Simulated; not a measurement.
# The (111) face of fcc Rh (6-atom slab): surface electronic structure

Aim: the bands that angle-resolved photoemission would see on the (111) face of fcc Rh (6-atom slab), and the vacuum level.

Calculated with an electronic-structure code; DFT, PBEsol, plane-wave PAW, default files, scalar-relativistic.

**1. Set-up**

The cell holds 6 atoms: 6 Rh. Cell: a = 2.684 Å, b = 2.684 Å, c = 23.957 Å, α = 90.0°, β = 90.0°, γ = 60.0°. It derives from Rh. How the cell was made: stoichiometric; both faces alike. Regions: L1, 1 atom (1 Rh); L2, 1 atom (1 Rh); L3, 1 atom (1 Rh); mid, 1 atom (1 Rh); rest, 2 atoms (2 Rh). Vacuum lies along c.

**2. Relaxing the atoms**

Levels and vacuum steps follow bond lengths, so the atoms are relaxed first. 2 atoms are held to stand for the bulk.

File input.yaml:

```yaml
crystal:
  lattice:
    - [2.6839652093, 0.0, 0.0]
    - [1.3419826047, 2.3243820542, 0.0]
    - [0.0, 0.0, 23.9572420838]
  atoms:
    - { symbol: Rh, position: [0.0, 0.0, 0.728683294] }
    - { symbol: Rh, position: [0.333333333, 0.333333333, 0.637209977] }
    - { symbol: Rh, position: [0.666666667, 0.666666667, 0.545736659] }
    - { symbol: Rh, position: [0.0, 0.0, 0.454263341] }
    - { symbol: Rh, position: [0.333333333, 0.333333333, 0.362790023] }
    - { symbol: Rh, position: [0.666666667, 0.666666667, 0.271316706] }
kpoints:
  mp_grid: { grid: [12, 12, 1] }
scf:
  occupations: { method: fermi_dirac, width: 0.05 }
  n_extra_bands: 8
hamiltonian:
  xc: pbesol
  pseudopotentials: { kind: paw }
output:
  forces: true
  write_potential: true
  volumetric_format: []
relax:
  f_tol: 0.03
  max_steps: 45
  constraints: [{ sites: [2, 3] }]
```

Started as:

```
> dft run input.yaml --threads 4 --pin off --max-ram 8192MiB --backend cpu --events-out ev --progress --plain --runs-dir out
```

Numbers of over 12 decimals in the logs are rounded to 6 here.

Log:

```text
scf.n_extra_bands = 8 over 51 filled bands (N_el = 102.0): the run solves 59 bands
Engine: dft, x86_64-unknown-linux-gnu
Pseudopotentials: kind: paw
Pseudopotential: Rh, paw, valence charge 17, recommended cutoff 420 eV (normal), Rh.paw
Functional definition: PBEsol
  exchange = pbesol_x
  correlation = pbesol_c
Crystal: 6 atoms, lattice volume = 149.459 Å³
Basis set: ecut = 420 eV, 2967 PW (Γ), exchange–correlation on 36×36×324 points (8 copies of the dense FFT grid, shifted against one another)
Bands: 59, of which v1, the nominal top of the filled ones, is band 51 counted from 1 (50 counted from 0)
Symmetry: 12 space group operations
Space group: P-3m1 (ITA 164), of the structure as read, at distance tolerance 5.3e-5 Å
k-points: 19 of 144
Non-local potential: Rh, projectors of the file, l = 0: 3, l = 1: 2, l = 2: 2, l = 3: 1
PAW form: soft (Blöchl's): semilocal exchange-correlation on the pseudo side does not see the compensation charge
PAW frozen core: Rh, regenerated for the run's functional, and the local potential with it (the file was generated under x = pbe(κ = 0.804, μ = 0.219515), c = pbe(β = 0.066725))
PAW one-centre angular grid: Rh, 590 points (default); XC on 64 Gauss nodes
Initial density: superposition of atomic densities (neutral atoms: chi_scale 0, normalization atom), corrected by the library's trained network
Initial wavefunctions: pseudopotential atomic-orbital guess
Functional: x = pbesol(κ = 0.804, μ = 0.123457), c = pbesol(β = 0.046)
SCF iter   1: F=—  HF=-38030.601887 eV  |F-HF|=—  |Δ(HF+E_count)|=         —  Δρ=9.45e-3  dr2=3.45e-1  ethr=1.77e-3  ⟨swp⟩=8.4  Hψ=4932  notcnv=0  defer=4
preconditioner: auto → LDOS  [metal: Δε(μ)=0.039 eV  Ē_g=4.762 eV  σ=0.050 eV  W_gap=0.19  n_scr=18 (ndim 8)  ℏωp=22.3 eV  f_vac=0.409  D(μ)=7.79/eV (n_scr^D=88)  β→1.0]
SCF iter   2: F=—  HF=-38030.609292 eV  |F-HF|=—  |Δ(HF+E_count)|=   7.41e-3  Δρ=9.37e-3  dr2=1.88e-1  ethr=3.39e-4  ⟨swp⟩=3.0  Hψ=2238  notcnv=0  defer=7
SCF iter   3: F=—  HF=-38030.577600 eV  |F-HF|=—  |Δ(HF+E_count)|=   3.17e-2  Δρ=1.45e-3  dr2=7.82e-3  ethr=1.84e-4  ⟨swp⟩=2.1  Hψ=1753  notcnv=0  defer=7
SCF iter   4: F=—  HF=-38030.576738 eV  |F-HF|=—  |Δ(HF+E_count)|=   8.62e-4  Δρ=5.19e-4  dr2=1.18e-3  ethr=7.67e-6  ⟨swp⟩=2.0  Hψ=1615  notcnv=0  defer=7
SCF iter   5: F=—  HF=-38030.576727 eV  |F-HF|=—  |Δ(HF+E_count)|=   1.11e-5  Δρ=1.35e-4  dr2=9.68e-5  ethr=1.16e-6  ⟨swp⟩=2.3  Hψ=1871  notcnv=0  defer=7
SCF iter   6: F=-38030.576742 eV  HF=-38030.576744 eV  |F-HF|=1.79e-6  |Δ(HF+E_count)|=   1.65e-5  Δρ=5.36e-5  dr2=4.74e-6  ethr=2.21e-8  ⟨swp⟩=13.5  Hψ=11310  notcnv=0
SCF 1 converged in 6 iterations: F = -38030.576742 eV  dr2 = 4.74e-6
  Residual-converged pass: ⟨swp⟩=1.0  Hψ=1197  notcnv=0  max |occ|·‖R‖ = 7.0e-9 eV (tolerance 1.0e-8 eV)  dr2=4.74e-6  dr2_onsite=3.95e-7  max |Δocc| = 3.8e-11
  greatest PAW one-centre occupation: 1.000 electrons in one spin orbital (limit 2), on the Rh atom at site 3 (counted from 0), in its partial waves of l = 0
relax step   1: F+E_penalty+E_count = -38030.57674182 eV  Δ(F+E_penalty+E_count) = +0.000e0 eV  max|allowed force component| = 4.883e-1 eV/Å  Δτ_max = 0.0000 Å  (6 SCF iters, dr2 threshold 2.25e-5 eV, accepted)
Initial density: handed on by an earlier stage of this run
Initial wavefunctions: those handed on with the density
SCF iter   1: F=—  HF=-38030.674910 eV  |F-HF|=—  |Δ(HF+E_count)|=         —  Δρ=2.27e-2  dr2=3.37e0  ethr=3.10e-3  ⟨swp⟩=5.8  Hψ=2949  notcnv=0  defer=1
preconditioner: auto → LDOS  [metal: Δε(μ)=0.044 eV  Ē_g=4.891 eV  σ=0.050 eV  W_gap=0.21  n_scr=18 (ndim 8)  ℏωp=22.3 eV  f_vac=0.422  D(μ)=7.16/eV (n_scr^D=76)  β→1.0]
SCF iter   2: F=—  HF=-38030.633230 eV  |F-HF|=—  |Δ(HF+E_count)|=   4.17e-2  Δρ=1.34e-2  dr2=4.89e-1  ethr=3.10e-3  ⟨swp⟩=2.0  Hψ=1399  notcnv=0  defer=6
SCF iter   3: F=—  HF=-38030.598511 eV  |F-HF|=—  |Δ(HF+E_count)|=   3.47e-2  Δρ=3.52e-3  dr2=1.80e-2  ethr=4.79e-4  ⟨swp⟩=2.2  Hψ=1575  notcnv=0  defer=6
SCF iter   4: F=—  HF=-38030.596110 eV  |F-HF|=—  |Δ(HF+E_count)|=   2.40e-3  Δρ=5.49e-4  dr2=7.98e-4  ethr=1.76e-5  ⟨swp⟩=2.9  Hψ=2037  notcnv=0  defer=6
SCF iter   5: F=—  HF=-38030.596188 eV  |F-HF|=—  |Δ(HF+E_count)|=   7.74e-5  Δρ=2.01e-4  dr2=6.06e-5  ethr=7.82e-7  ⟨swp⟩=2.3  Hψ=1711  notcnv=0  defer=6
SCF iter   6: F=—  HF=-38030.596188 eV  |F-HF|=—  |Δ(HF+E_count)|=   3.42e-7  Δρ=7.71e-5  dr2=2.14e-5  ethr=1.46e-8  ⟨swp⟩=14.1  Hψ=12792  notcnv=0
SCF iter   7: F=-38030.596192 eV  HF=-38030.596194 eV  |F-HF|=1.76e-6  |Δ(HF+E_count)|=   5.48e-6  Δρ=3.08e-5  dr2=4.24e-6  ethr=1.46e-8  ⟨swp⟩=12.8  Hψ=10304  notcnv=0
SCF 2 converged in 7 iterations: F = -38030.596192 eV  dr2 = 4.24e-6
  greatest PAW one-centre occupation: 1.000 electrons in one spin orbital (limit 2), on the Rh atom at site 4 (counted from 0), in its partial waves of l = 0
relax step   2: F+E_penalty+E_count = -38030.59619174 eV  Δ(F+E_penalty+E_count) = -1.945e-2 eV  max|allowed force component| = 3.613e-1 eV/Å  Δτ_max = 0.1445 Å  (7 SCF iters, dr2 threshold 1.49e-5 eV, accepted)
iter 1 solved again at ethr=3.54e-4 eV; its pass at ethr=3.10e-3 eV (dr2=3.61e-1 eV) is discarded
SCF iter   1: F=—  HF=-38030.625246 eV  |F-HF|=—  |Δ(HF+E_count)|=         —  Δρ=8.11e-3  dr2=3.77e-1  ethr=3.54e-4  ⟨swp⟩=1.4  Hψ=3463  notcnv=0  defer=8
preconditioner: auto → LDOS  [metal: Δε(μ)=0.025 eV  Ē_g=4.833 eV  σ=0.050 eV  W_gap=0.12  n_scr=18 (ndim 8)  ℏωp=22.3 eV  f_vac=0.415  D(μ)=7.76/eV (n_scr^D=88)  β→1.0]
SCF iter   2: F=—  HF=-38030.618768 eV  |F-HF|=—  |Δ(HF+E_count)|=   6.48e-3  Δρ=3.92e-3  dr2=2.10e-2  ethr=3.54e-4  ⟨swp⟩=2.0  Hψ=1286  notcnv=0  defer=8
SCF iter   3: F=—  HF=-38030.614518 eV  |F-HF|=—  |Δ(HF+E_count)|=   4.25e-3  Δρ=1.26e-3  dr2=3.27e-3  ethr=2.06e-5  ⟨swp⟩=3.7  Hψ=2653  notcnv=0  defer=8
SCF iter   4: F=—  HF=-38030.613980 eV  |F-HF|=—  |Δ(HF+E_count)|=   5.38e-4  Δρ=2.66e-4  dr2=6.42e-4  ethr=3.21e-6  ⟨swp⟩=2.1  Hψ=1641  notcnv=0  defer=8
SCF iter   5: F=—  HF=-38030.613968 eV  |F-HF|=—  |Δ(HF+E_count)|=   1.24e-5  Δρ=1.06e-4  dr2=5.70e-5  ethr=6.30e-7  ⟨swp⟩=2.1  Hψ=1606  notcnv=0  defer=8
SCF iter   6: F=-38030.613970 eV  HF=-38030.613970 eV  |F-HF|=4.32e-7  |Δ(HF+E_count)|=   1.90e-6  Δρ=4.41e-5  dr2=4.07e-6  ethr=8.00e-9  ⟨swp⟩=13.6  Hψ=11014  notcnv=0
SCF 3 converged in 6 iterations: F = -38030.613970 eV  dr2 = 4.07e-6
  Residual-converged pass: ⟨swp⟩=1.0  Hψ=1197  notcnv=0  max |occ|·‖R‖ = 7.0e-9 eV (tolerance 1.0e-8 eV)  dr2=4.07e-6  dr2_onsite=1.64e-7  max |Δocc| = 1.7e-10
relax step   3: F+E_penalty+E_count = -38030.61397013 eV  Δ(F+E_penalty+E_count) = -1.778e-2 eV  max|allowed force component| = 1.907e-2 eV/Å  Δτ_max = 0.0556 Å  (6 SCF iters, dr2 threshold 8.16e-6 eV, accepted)
iter 1 solved again at ethr=4.06e-9 eV; its pass at ethr=3.10e-3 eV (dr2=4.14e-6 eV) is discarded
SCF iter   1: F=—  HF=-38030.613982 eV  |F-HF|=—  |Δ(HF+E_count)|=         —  Δρ=4.42e-5  dr2=4.14e-6  ethr=4.06e-9  ⟨swp⟩=1.0  Hψ=2736  notcnv=0  defer=8
preconditioner: auto → LDOS  [metal: Δε(μ)=0.031 eV  Ē_g=4.834 eV  σ=0.050 eV  W_gap=0.15  n_scr=18 (ndim 8)  ℏωp=22.3 eV  f_vac=0.415  D(μ)=7.80/eV (n_scr^D=88)  β→1.0]
SCF iter   2: F=—  HF=-38030.613974 eV  |F-HF|=—  |Δ(HF+E_count)|=   8.23e-6  Δρ=2.50e-5  dr2=2.04e-6  ethr=4.06e-9  ⟨swp⟩=2.1  Hψ=1640  notcnv=0  defer=8
SCF iter   3: F=—  HF=-38030.613973 eV  |F-HF|=—  |Δ(HF+E_count)|=   4.28e-7  Δρ=1.35e-5  dr2=8.12e-7  ethr=2.00e-9  ⟨swp⟩=2.2  Hψ=1835  notcnv=0  defer=8
SCF iter   4: F=-38030.613973 eV  HF=-38030.613973 eV  |F-HF|=3.93e-9  |Δ(HF+E_count)|=   8.68e-8  Δρ=6.29e-6  dr2=9.00e-8  ethr=9.80e-11  ⟨swp⟩=9.7  Hψ=9485  notcnv=0
SCF 4 converged in 4 iterations: F = -38030.613973 eV  dr2 = 9.00e-8
relax step   4: F+E_penalty+E_count = -38030.61397339 eV  Δ(F+E_penalty+E_count) = -3.263e-6 eV  max|allowed force component| = 1.887e-2 eV/Å  Δτ_max = 0.0000 Å  (4 SCF iters, accepted)
NSCF: frozen V_eff on 19 k-points
the band table was solved once a step of the walk had ended and its energy, with any forces and stress, was formed, with the checks that follow a solve (4841 applications of the Hamiltonian). They found nothing against the state; the energy, forces and stress were not computed again (output.eigenvalues in the input reference)
WARN: The output density's exchange-correlation potential varies sharply where the density is thin. Do not read a vacuum level from v_tot or v_xc, or from such a field of the output density. On a cell that repeats whose density bears no net charge and no dipole along the vacuum's axis use v_es (v_loc + v_h of the components); under efield.dipole_correction with no amplitude use v_es + v_field, which holds any externa [...]
SCF converged after 4 iterations
Free energy (F): -38030.613973 eV
Harris-Foulkes:  -38030.613973 eV  (|F-HF|=3.93e-9)
Internal energy: -38030.550303 eV  (E = F + TS)
E sigma→0 (E₀):  -38030.582138 eV
Entropy (-TS):   -0.063671 eV (-10.612 meV/atom)
Fermi energy:    9.946042 eV
--- Per-component energies (eV) ---
  E_band       = -1769.612137
  E_kinetic    = 3437.949765
  E_local      = -138902.937481  (includes V_loc(G=0)·N_el)
  E_nonlocal   = 2140.968974
  E_hartree    = 67425.209739
  E_xc         = -1321.329125
  E_vxc        = -1664.622258  (∫ρ·V_xc dr)
  E_paw        = -21143.956478  (= ΣΔE_a)
  E_vpaw       = -1631.403888  (= ΣTr[D̂ρ^β])
  E_aug_tail   = 0.004836  (compensation charges beyond the density's cutoff)
  E_ewald      = 50331.882270
  E_core_change = 1.657198  (= ΣΔE_core)
  E_smearing   = -0.063671  (= −TS)
  E_closure    = -0.000000  (closes the sum)
  Σ components = -38030.613973   (vs F -38030.613973, Δ=0.00e0)
--- Forces (eV/Å), atoms counted from 1 ---
  atom   1  Rh    -0.00000000    -0.00000000     0.01886850
  atom   2  Rh     0.00000000     0.00000000    -0.01029510
  atom   3  Rh    -0.00000000    -0.00000000     0.00568894
  atom   4  Rh     0.00000000     0.00000000    -0.00568894
  atom   5  Rh     0.00000000    -0.00000000     0.01029510
  atom   6  Rh     0.00000000     0.00000000    -0.01886850
  max |Σ_I F_I| component: 4.05e-18 eV/Å
--- Band table (eV; the first three rows and the last of 19) ---
  k-point 0: bands = [... 47 lower, 8.8847, 8.8847, 8.9051, 8.9051, 9.1295, 9.1295, 9.6528, 9.6528, ... 4 higher]
  k-point 1: bands = [... 47 lower, 8.6275, 8.6346, 8.9184, 8.9483, 9.1966, 9.2094, 9.3706, 9.6492, ... 4 higher]
  k-point 2: bands = [... 47 lower, 8.2245, 8.4253, 8.5063, 8.7548, 8.9165, 9.2660, 9.2790, 9.6963, ... 4 higher]
  k-point 18: bands = [... 47 lower, 8.9464, 9.8835, 9.8835, 10.1028, 10.2583, 10.2583, 10.3380, 16.7049, ... 4 higher]
--- Relaxed structure (4 steps of the walk, 4 accepted, 0 SCFs on fresh bases) ---
  F+E_penalty+E_count = -38030.61397339 eV   max|allowed force component| = 1.887e-2 eV/Å
  atoms:
    - { symbol: Rh, position: [0, 0, 0.724970] }
    - { symbol: Rh, position: [0.333333, 0.333333, 0.636037] }
    - { symbol: Rh, position: [0.666667, 0.666667, 0.545736659] }
    - { symbol: Rh, position: [0.0, 0.0, 0.454263] }
    - { symbol: Rh, position: [0.333333, 0.333333, 0.363963] }
    - { symbol: Rh, position: [0.666667, 0.666667, 0.275030] }
```

Wall time 8.7 s (4 threads of Intel Xeon at 2.80GHz (Skylake/Cascade Lake), shared host); peak memory 0.59 GiB; 30 s of CPU time.

Step by step:

```tsv
step	energy less that of the first step (eV)	largest force component (eV/Å)
1	0.0000	0.4883
2	-0.0194	0.3613
3	-0.0372	0.0191
4	-0.0372	0.0189
```

Forces are held to the 12 operations that the run works with; a distortion that breaks them can't arise in this run.

The atoms that moved most (Å):

```tsv
atom	dx	dy	dz	length
Rh6	0.000	0.000	0.089	0.089
Rh1	0.000	0.000	-0.089	0.089
Rh2	0.000	0.000	-0.028	0.028
Rh5	0.000	0.000	0.028	0.028
```

Final coordinates:

```xyz
6
Lattice="2.6840 0.0000 0.0000 1.3420 2.3244 0.0000 0.0000 0.0000 23.9572" Properties=species:S:1:pos:R:3
Rh    0.0000    0.0000   17.3683
Rh    1.3420    0.7748   15.2377
Rh    2.6840    1.5496   13.0743
Rh    0.0000    0.0000   10.8829
Rh    1.3420    0.7748    8.7196
Rh    2.6840    1.5496    6.5890
```

This step gave:

```
free energy               : -38030.6140 eV
energy at zero smearing   : -38030.5821 eV
smearing term TS          : 0.06367 eV
Fermi energy              : 9.946 eV
symmetry operations       : 12
work function, upper face : 5.258 eV
work function, lower face : 5.258 eV
```

The relaxation ends 6.2 meV an atom lower, with a largest force component of 0.019 eV/Å on the free atoms.

(Part 1 of 3 ends here.)

[Logs are printed without paths, hosts, clocks, repeated set-up lines and the standing remarks that a program may print on its own settings, such as how far it seeks lower states.]

[Hosts, paths, dates, database ids (printed as entryN), source tags and the programs' standing remarks are cut or masked in the printed files.]

[Maps of the electrostatic potential energy from the program leave out the sawtooth potential of an applied field or a dipole correction, so their vacuum need not be flat; work functions include it.]
